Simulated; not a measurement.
## Relaxing glassy 76Al2O3-24P2O5 (mol %) (137 atoms)

Wanted: the relaxed structure of glassy 76Al2O3-24P2O5 (mol %) (137 atoms) and its electronic structure.

Program: an electronic-structure code. Level of theory: Kohn-Sham DFT, PBEsol, PAW (set soft_2), plane waves. Results are calculated unless marked as measured.

## 1. The starting structure

The cell holds 137 atoms: 38 Al, 12 P and 87 O. Its edges and angles: a = 11.638 Å, b = 11.638 Å, c = 11.638 Å, α = 90.0°, β = 90.0°, γ = 90.0°. 137 atoms (38 Al, 12 P, 87 O) placed at random at 2.77 g/cm³, melted at 4000 K for 10 ps at fixed volume with the Morse and Coulomb pair potential with partial charges (Pedone, Malavasi, Menziani, Cormack and Segre, J. Phys. Chem. B 110, 11780 (2006)). Quenched from 4000 K to 300 K at 50 K/ps and fixed volume, held 10 ps at zero pressure.

Before any run, some limits are plain. The quench rate of 50 K/ps is many orders above laboratory rates, so the cell is likely richer in defects and strain than a real sample. The network of bonds at the start is that of the classical potential that made the cell. Sampling is at Γ alone, for a cell whose shortest periodic width is 12 Å.

## 2. Single point at the start

A single point comes first, to see the forces before anything moves.

input.yaml reads:

```yaml
crystal:
  lattice:
    - [11.63754, 0.0, 0.0]
    - [0.0, 11.63754, 0.0]
    - [0.0, 0.0, 11.63754]
  atoms:
    - { symbol: Al, position: [0.68525, 0.09248, 0.43801] }
    - { symbol: Al, position: [0.89465, 0.01485, 0.57772] }
    - { symbol: Al, position: [0.09103, 0.4076, 0.34848] }
    - { symbol: Al, position: [0.60936, 0.33222, 0.5407] }
    - { symbol: Al, position: [0.83042, 0.4798, 0.57071] }
    - { symbol: Al, position: [0.09508, 0.09237, 0.14298] }
    - { symbol: Al, position: [0.11238, 0.03036, 0.72269] }
    - { symbol: Al, position: [0.1297, 0.23331, 0.52452] }
    - { symbol: Al, position: [0.89567, 0.45574, 0.02079] }
    - { symbol: Al, position: [0.54104, 0.98312, 0.92344] }
    - { symbol: Al, position: [0.2931, 0.84774, 0.27704] }
    - { symbol: Al, position: [0.50688, 0.21503, 0.32634] }
    - { symbol: Al, position: [0.88496, 0.71022, 0.1482] }
    - { symbol: Al, position: [0.03196, 0.86196, 0.00964] }
    - { symbol: Al, position: [0.32008, 0.08185, 0.59667] }
    - { symbol: Al, position: [0.48884, 0.41737, 0.78433] }
    - { symbol: Al, position: [0.295, 0.1447, 0.33126] }
    - { symbol: Al, position: [0.72444, 0.86329, 0.44756] }
    - { symbol: Al, position: [0.34978, 0.23492, 0.93961] }
    - { symbol: Al, position: [0.1259, 0.26332, 0.86004] }
    - { symbol: Al, position: [0.3765, 0.74236, 0.62674] }
    - { symbol: Al, position: [0.88404, 0.65594, 0.88251] }
    - { symbol: Al, position: [0.21634, 0.01256, 0.92339] }
    - { symbol: Al, position: [0.12717, 0.33196, 0.09434] }
    - { symbol: Al, position: [0.5039, 0.1952, 0.75638] }
    - { symbol: Al, position: [0.73005, 0.86666, 0.73873] }
    - { symbol: Al, position: [0.80258, 0.00479, 0.96906] }
    - { symbol: Al, position: [0.9947, 0.8486, 0.7921] }
    - { symbol: Al, position: [0.86433, 0.25827, 0.60847] }
    - { symbol: Al, position: [0.07944, 0.59344, 0.97335] }
    - { symbol: Al, position: [0.84626, 0.04418, 0.25498] }
    - { symbol: Al, position: [0.29137, 0.33335, 0.68444] }
    [... 99 atom lines left out ...]
    - { symbol: O, position: [0.68778, 0.94389, 0.87675] }
    - { symbol: O, position: [0.53507, 0.12377, 0.87379] }
    - { symbol: O, position: [0.95606, 0.83126, 0.12869] }
    - { symbol: O, position: [0.10381, 0.57686, 0.63275] }
    - { symbol: O, position: [0.20302, 0.59102, 0.89084] }
    - { symbol: O, position: [0.82301, 0.35857, 0.92319] }
kpoints:
  mp_grid: { grid: [1, 1, 1] }
hamiltonian:
  xc: pbesol
scf:
  occupations: { method: fermi_dirac, width: 0.025 }
output:
  forces: true
```

The run is started by

```
$ dft run input.yaml --threads 4 --pin off --max-ram 8192MiB --backend cpu --events-out ev --progress --plain --runs-dir out
```

Numbers of over 12 decimals in the logs are rounded to 6 here.

Log:

```text
Engine: dft, x86_64-unknown-linux-gnu
Pseudopotentials: kind: paw
Pseudopotential: Al, paw, valence charge 3, recommended cutoff 420 eV (normal), Al.paw
Pseudopotential: P, paw, valence charge 5, recommended cutoff 420 eV (normal), P.paw
Pseudopotential: O, paw, valence charge 6, recommended cutoff 420 eV (normal), O.paw
Functional definition: PBEsol
  exchange = pbesol_x
  correlation = pbesol_c
Crystal: 137 atoms, lattice volume = 1576.099 Å³
Basis set: ecut = 420 eV, 31031 PW (Γ), exchange–correlation on 160×160×160 points (8 copies of the dense FFT grid, shifted against one another)
Bands: 485, of which v1, the nominal top of the filled ones, is band 348 counted from 1 (347 counted from 0)
Symmetry: 1 space group operations
Space group: P1 (ITA 1), of the structure as read, at distance tolerance 1.2e-4 Å
k-points: 1
Non-local potential: Al, projectors of the file, l = 0: 2, l = 1: 2, l = 2: 1
Non-local potential: P, projectors of the file, l = 0: 2, l = 1: 2, l = 2: 2
Non-local potential: O, projectors of the file, l = 0: 2, l = 1: 2, l = 2: 1
PAW form: soft (Blöchl's): semilocal exchange-correlation on the pseudo side does not see the compensation charge
PAW frozen core: Al, regenerated for the run's functional, and the local potential with it (the file was generated under x = pbe(κ = 0.804, μ = 0.219515), c = pbe(β = 0.066725))
PAW frozen core: P, regenerated for the run's functional, and the local potential with it (the file was generated under x = pbe(κ = 0.804, μ = 0.219515), c = pbe(β = 0.066725))
PAW frozen core: O, regenerated for the run's functional, and the local potential with it (the file was generated under x = pbe(κ = 0.804, μ = 0.219515), c = pbe(β = 0.066725))
PAW one-centre angular grid: Al, 110 points (default); XC on 64 Gauss nodes
PAW one-centre angular grid: P, 110 points (default); XC on 64 Gauss nodes
PAW one-centre angular grid: O, 110 points (default); XC on 64 Gauss nodes
Initial density: superposition of atomic densities (neutral atoms: chi_scale 0, normalization atom), corrected by the library's trained network
Initial wavefunctions: pseudopotential atomic-orbital guess
Functional: x = pbesol(κ = 0.804, μ = 0.123457), c = pbesol(β = 0.046)
SCF iter   1: F=—  HF=-77747.738181 eV  |F-HF|=—  |Δ(HF+E_count)|=         —  Δρ=1.23e-2  dr2=1.93e0  ethr=1.77e-3  ⟨swp⟩=7.0  Hψ=2265  notcnv=0  defer=126
preconditioner: auto → Resta (q_TF=auto, 2.381 Å⁻¹)  ε∞=3.3  [insulator: Δε(μ)=3.272 eV  Ē_g=16.119 eV  σ=0.025 eV  W_gap=1.00  n_scr=364 (ndim 8)  ℏωp=24.7 eV  f_vac=0.085  D(μ)=0.00/eV (n_scr^D=0)  ε∞_Penn≈3.3]
SCF iter   2: F=—  HF=-77747.168451 eV  |F-HF|=—  |Δ(HF+E_count)|=   5.70e-1  Δρ=2.12e-3  dr2=5.31e-2  ethr=2.77e-4  ⟨swp⟩=4.0  Hψ=1114  notcnv=0  defer=130
SCF iter   3: F=—  HF=-77747.167188 eV  |F-HF|=—  |Δ(HF+E_count)|=   1.26e-3  Δρ=1.01e-3  dr2=1.84e-2  ethr=7.63e-6  ⟨swp⟩=2.0  Hψ=625  notcnv=0  defer=48
automatic band count: iteration 3 solves 403 bands in place of 485: the levels show a gap, and the empty bands left out lie too high to hold charge; the band table lists the bands solved (type scf.n_extra_bands for more)
SCF iter   4: F=—  HF=-77747.167854 eV  |F-HF|=—  |Δ(HF+E_count)|=   6.66e-4  Δρ=5.07e-4  dr2=3.36e-3  ethr=2.64e-6  ⟨swp⟩=3.0  Hψ=633  notcnv=0  defer=48
SCF iter   5: F=—  HF=-77747.167335 eV  |F-HF|=—  |Δ(HF+E_count)|=   5.19e-4  Δρ=1.24e-4  dr2=2.66e-4  ethr=4.83e-7  ⟨swp⟩=2.0  Hψ=703  notcnv=0  defer=48
SCF iter   6: F=—  HF=-77747.167451 eV  |F-HF|=—  |Δ(HF+E_count)|=   1.16e-4  Δρ=7.68e-5  dr2=7.79e-5  ethr=3.82e-8  ⟨swp⟩=3.0  Hψ=704  notcnv=0  defer=48
SCF iter   7: F=—  HF=-77747.167665 eV  |F-HF|=—  |Δ(HF+E_count)|=   2.14e-4  Δρ=2.10e-5  dr2=6.51e-6  ethr=1.12e-8  ⟨swp⟩=3.0  Hψ=752  notcnv=0  defer=48
SCF iter   8: F=—  HF=-77747.167669 eV  |F-HF|=—  |Δ(HF+E_count)|=   3.39e-6  Δρ=8.01e-6  dr2=1.05e-6  ethr=9.36e-10  ⟨swp⟩=3.0  Hψ=736  notcnv=0  defer=48
SCF iter   9: F=—  HF=-77747.167670 eV  |F-HF|=—  |Δ(HF+E_count)|=   9.05e-7  Δρ=4.50e-6  dr2=2.71e-7  ethr=1.51e-10  ⟨swp⟩=2.0  Hψ=703  notcnv=0  defer=48
SCF iter  10: F=-77747.167670 eV  HF=-77747.167670 eV  |F-HF|=2.80e-8  |Δ(HF+E_count)|=   5.98e-8  Δρ=1.11e-6  dr2=2.29e-8  ethr=1.44e-11  ⟨swp⟩=5.0  Hψ=1515  notcnv=0
SCF 1 converged in 10 iterations: F = -77747.167670 eV  dr2 = 2.29e-8
  greatest PAW one-centre occupation: 0.869 electrons in one spin orbital (limit 2), on the O atom at site 75 (counted from 0), in its partial waves of l = 0
SCF converged after 10 iterations
Free energy (F): -77747.167670 eV
Harris-Foulkes:  -77747.167670 eV  (|F-HF|=2.80e-8)
Internal energy: -77747.167670 eV  (E = F + TS)
E sigma→0 (E₀):  -77747.167670 eV
Fermi energy:    6.584504 eV
--- Per-component energies (eV) ---
  E_band       = -2089.705368
  E_kinetic    = 17443.797341
  E_local      = -42094.472995  (includes V_loc(G=0)·N_el)
  E_nonlocal   = 4970.085357
  E_hartree    = 15556.124733
  E_xc         = -8657.948012
  E_vxc        = -10086.131855  (∫ρ·V_xc dr)
  E_paw        = -37271.140187  (= ΣΔE_a)
  E_vpaw       = -3435.456346  (= ΣTr[D̂ρ^β])
  E_aug_tail   = 0.221004  (compensation charges beyond the density's cutoff)
  E_ewald      = -27698.185394
  E_core_change = 4.350484  (= ΣΔE_core)
  E_smearing   = -0.000000  (= −TS)
  E_closure    = -0.000000  (closes the sum)
  Σ components = -77747.167670   (vs F -77747.167670, Δ=0.00e0)
--- Forces (eV/Å), atoms counted from 1 ---
  atom   1  Al    -1.64547746     0.77396164    -2.55523750
  atom   2  Al     0.03984122     0.18105635    -0.11657219
  atom   3  Al    -0.25368310     0.16723030    -3.81834133
  atom   4  Al    -0.75449030    -0.85720691     0.74594398
  atom   5  Al    -0.24412793     0.35109242     0.88179667
  atom   6  Al     0.21200141    -0.17164913    -0.19453809
  atom   7  Al    -0.25011198    -0.71157971     0.65253208
  atom   8  Al    -0.67926812    -2.08561410     0.33689198
  atom   9  Al     0.26022956    -3.91641127    -0.29725737
  atom  10  Al     0.99529754     1.64726274     0.38943169
  atom  11  Al    -0.00829995     0.80147824     0.34321067
  atom  12  Al     0.68722857     0.26751930    -0.46209842
  atom  13  Al    -1.40099768    -0.68745485    -0.02398595
  atom  14  Al    -0.34348972     1.27373679     0.55658552
[...]
atom 136  O      1.21849460    -0.21564425    -1.01255719
  atom 137  O     -0.52737560     1.14601100     0.55623887
  max |Σ_I F_I| component: 9.36e-5 eV/Å
```

Run time: 14 s. Hardware: 4 threads of Intel Xeon Platinum 8488C (Sapphire Rapids), shared host; peak memory 2.3 GiB.

Reading the cycles: dr2 is the Hartree energy of the density residual (eV), the measure of convergence; HF is the Harris–Foulkes estimate of the energy, which meets the free energy F at convergence.

The run gave:

```
free energy            : -77747.1677 eV
free energy per atom   : -567.4976 eV/atom
SCF cycles             : 10
r.m.s. force component : 1.04 eV/Å
longest force          : 3.936 eV/Å
Fermi energy           : 6.585 eV
```

The r.m.s. force component of 1.0 eV/Å sets the starting point.

Neighbours are counted within 2.38 Å (O-Al), 1.98 Å (O-P).

Length of the force by element and coordination:

| element | coordination | atoms | mean length of the force (eV/Å) | spread | least | most |
| --- | --- | --- | --- | --- | --- | --- |
| Al | all | 38 | 1.79 | 0.925 | 0.210 | 3.94 |
| Al | 4 | 26 | 1.94 | 0.903 | 0.335 | 3.94 |
| Al | 5 | 10 | 1.59 | 0.883 | 0.219 | 3.14 |
| Al | 6 | 2 | 0.908 | 0.699 | 0.210 | 1.61 |
| O | all | 87 | 1.49 | 0.650 | 0.362 | 3.86 |
| O | 2 | 50 | 1.42 | 0.561 | 0.362 | 2.55 |
| O | 3 | 34 | 1.57 | 0.714 | 0.495 | 3.86 |
| O | 4 | 3 | 1.70 | 1.02 | 0.629 | 3.08 |
| P | all | 12 | 2.05 | 0.940 | 0.719 | 3.78 |

## 3. Relaxation

The atoms are relaxed in the fixed cell, aiming at the force tolerance of the input.

input.yaml: that of step 2 with these lines changed.

```diff
@@ -15 +15,4 @@
   forces: true
+relax:
+  f_tol: 0.05
+  max_steps: 120
```

Log:

```text
[...]
Crystal: 137 atoms, lattice volume = 1576.099 Å³
Basis set: ecut = 420 eV, 31031 PW (Γ), exchange–correlation on 160×160×160 points (8 copies of the dense FFT grid, shifted against one another)
Bands: 485, of which v1, the nominal top of the filled ones, is band 348 counted from 1 (347 counted from 0)
Symmetry: 1 space group operations
[...]
k-points: 1
[...]
SCF iter   1: F=—  HF=-77747.738182 eV  |F-HF|=—  |Δ(HF+E_count)|=         —  Δρ=1.23e-2  dr2=1.93e0  ethr=1.77e-3  ⟨swp⟩=7.0  Hψ=2265  notcnv=0  defer=126
[...]
SCF iter   7: F=-77747.167667 eV  HF=-77747.167665 eV  |F-HF|=2.16e-6  |Δ(HF+E_count)|=   1.71e-6  Δρ=1.93e-5  dr2=5.96e-6  ethr=8.98e-9  ⟨swp⟩=5.0  Hψ=1447  notcnv=0
SCF 1 converged in 7 iterations: F = -77747.167667 eV  dr2 = 5.96e-6
[...]
relax step   1: F+E_penalty+E_count = -77747.16766715 eV  Δ(F+E_penalty+E_count) = +0.000e0 eV  max|allowed force component| = 3.916e0 eV/Å  Δτ_max = 0.0000 Å  (7 SCF iters, dr2 threshold 6.25e-5 eV, accepted)
[...]
relax step   2: F+E_penalty+E_count = -77751.59059189 eV  Δ(F+E_penalty+E_count) = -4.423e0 eV  max|allowed force component| = 2.434e0 eV/Å  Δτ_max = 0.1037 Å  (6 SCF iters, dr2 threshold 1.00e-4 eV, accepted)
[...]
relax step   3: F+E_penalty+E_count = -77755.04164125 eV  Δ(F+E_penalty+E_count) = -3.451e0 eV  max|allowed force component| = 8.963e-1 eV/Å  Δτ_max = 0.1921 Å  (7 SCF iters, dr2 threshold 1.00e-4 eV, accepted)
relax step   4: F+E_penalty+E_count = -77755.89068778 eV  Δ(F+E_penalty+E_count) = -8.490e-1 eV  max|allowed force component| = 4.321e-1 eV/Å  Δτ_max = 0.2000 Å  (6 SCF iters, dr2 threshold 1.00e-4 eV, accepted)
relax step   5: F+E_penalty+E_count = -77756.31239718 eV  Δ(F+E_penalty+E_count) = -4.217e-1 eV  max|allowed force component| = 1.897e-1 eV/Å  Δτ_max = 0.2000 Å  (7 SCF iters, dr2 threshold 2.53e-5 eV, accepted)
relax step   6: F+E_penalty+E_count = -77756.36721782 eV  Δ(F+E_penalty+E_count) = -5.482e-2 eV  max|allowed force component| = 2.163e-1 eV/Å  Δτ_max = 0.2000 Å  (7 SCF iters, dr2 threshold 6.93e-6 eV, accepted)
relax step   7: F+E_penalty+E_count = -77756.37825369 eV  Δ(F+E_penalty+E_count) = -1.104e-2 eV  max|allowed force component| = 1.128e-1 eV/Å  Δτ_max = 0.0383 Å  (6 SCF iters, dr2 threshold 9.01e-6 eV, accepted)
relax step   8: F+E_penalty+E_count = -77756.40925682 eV  Δ(F+E_penalty+E_count) = -3.100e-2 eV  max|allowed force component| = 1.699e-1 eV/Å  Δτ_max = 0.2000 Å  (8 SCF iters, dr2 threshold 3.46e-6 eV, accepted)
relax step   9: F+E_penalty+E_count = -77756.40495776 eV  Δ(F+E_penalty+E_count) = +4.299e-3 eV  max|allowed force component| = 3.306e-1 eV/Å  Δτ_max = 0.0211 Å  (6 SCF iters, dr2 threshold 7.85e-6 eV, rejected (line search))
[...]
relax step  10: F+E_penalty+E_count = -77756.41754703 eV  Δ(F+E_penalty+E_count) = -8.290e-3 eV  max|allowed force component| = 3.389e-2 eV/Å  Δτ_max = 0.0103 Å  (8 SCF iters, accepted)
SCF converged after 8 iterations
Free energy (F): -77756.417547 eV
[...]
Internal energy: -77756.417547 eV  (E = F + TS)
E sigma→0 (E₀):  -77756.417547 eV
Fermi energy:    6.374523 eV
[...]
--- Forces (eV/Å), atoms counted from 1 ---
  atom   1  Al    -0.00526262    -0.02782261     0.00447844
  atom   2  Al     0.00558359     0.01016967    -0.00272068
  atom   3  Al     0.00682707    -0.01890981    -0.00098227
  atom   4  Al     0.02241117     0.02525744    -0.01488155
  atom   5  Al     0.00055869    -0.03095988     0.01512859
  atom   6  Al    -0.00593059     0.01787535     0.01288716
  atom   7  Al    -0.00484582    -0.01699743     0.00475456
  atom   8  Al    -0.00671454     0.01516482    -0.00703041
  atom   9  Al    -0.00212867     0.00221334     0.02585357
  atom  10  Al    -0.00992394    -0.02187476     0.00094960
  atom  11  Al     0.00688570     0.00126457     0.01724501
  atom  12  Al     0.00299513     0.00785031    -0.01680132
  atom  13  Al    -0.01487788    -0.00672132    -0.00000575
  atom  14  Al    -0.01561901    -0.01354358    -0.00768721
[...]
atom 136  O      0.01164807     0.00873649    -0.01607968
  atom 137  O     -0.00338016    -0.00783223    -0.00806204
  max |Σ_I F_I| component: 7.87e-5 eV/Å
--- Relaxed structure (10 steps of the walk, 9 accepted, 0 SCFs on fresh bases) ---
  F+E_penalty+E_count = -77756.41754703 eV   max|allowed force component| = 3.389e-2 eV/Å
  atoms:
    - { symbol: Al, position: [0.685777, 0.102585, 0.426376] }
    - { symbol: Al, position: [0.880986, 0.00839175, 0.568963] }
    - { symbol: Al, position: [0.093486, 0.393010, 0.347565] }
    - { symbol: Al, position: [0.613515, 0.330421, 0.547807] }
[...]
- { symbol: O, position: [0.816557, 0.379813, 0.910311] }
```

Wall time 94 s (4 threads); peak memory 2.3 GiB; 5.9 min of CPU time.

The steps of the relaxation:

| step | energy less that of the first step (eV) | largest force component (eV/Å) |
| --- | --- | --- |
| 1 | 0.0000 | 3.9164 |
| 2 | -4.4229 | 2.4341 |
| 3 | -7.8740 | 0.8963 |
| 4 | -8.7230 | 0.4321 |
| 5 | -9.1447 | 0.1897 |
| 6 | -9.1996 | 0.2163 |
| 7 | -9.2106 | 0.1128 |
| 8 | -9.2416 | 0.1699 |
| 9 | -9.2373 | 0.3306 |
| 10 | -9.2499 | 0.0339 |

Relaxation step 9 was tried and not accepted.

The atoms that moved most (Å):

| atom | dx | dy | dz | length |
| --- | --- | --- | --- | --- |
| O63 | -0.246 | 0.431 | -0.166 | 0.523 |
| Al7 | -0.345 | 0.301 | -0.099 | 0.468 |
| O94 | 0.392 | -0.203 | -0.103 | 0.453 |
| O66 | 0.182 | -0.386 | -0.036 | 0.429 |
| O77 | 0.250 | 0.313 | -0.049 | 0.404 |
| O59 | -0.127 | -0.371 | -0.041 | 0.394 |
| O70 | 0.059 | 0.255 | 0.293 | 0.393 |
| O99 | 0.052 | -0.134 | 0.352 | 0.380 |

The relaxation changed the energy by -67.5 meV/atom, and atoms moved by 0.22 Å r.m.s., 0.52 Å at most.

[end of part 1 of 2]

[Logs are printed without paths, hosts, clocks, repeated set-up lines and the standing remarks that a program may print on its own settings, such as how far it seeks lower states.]

[Hosts, paths, dates, database ids (printed as entryN), source tags and the programs' standing remarks are cut or masked in the printed files.]
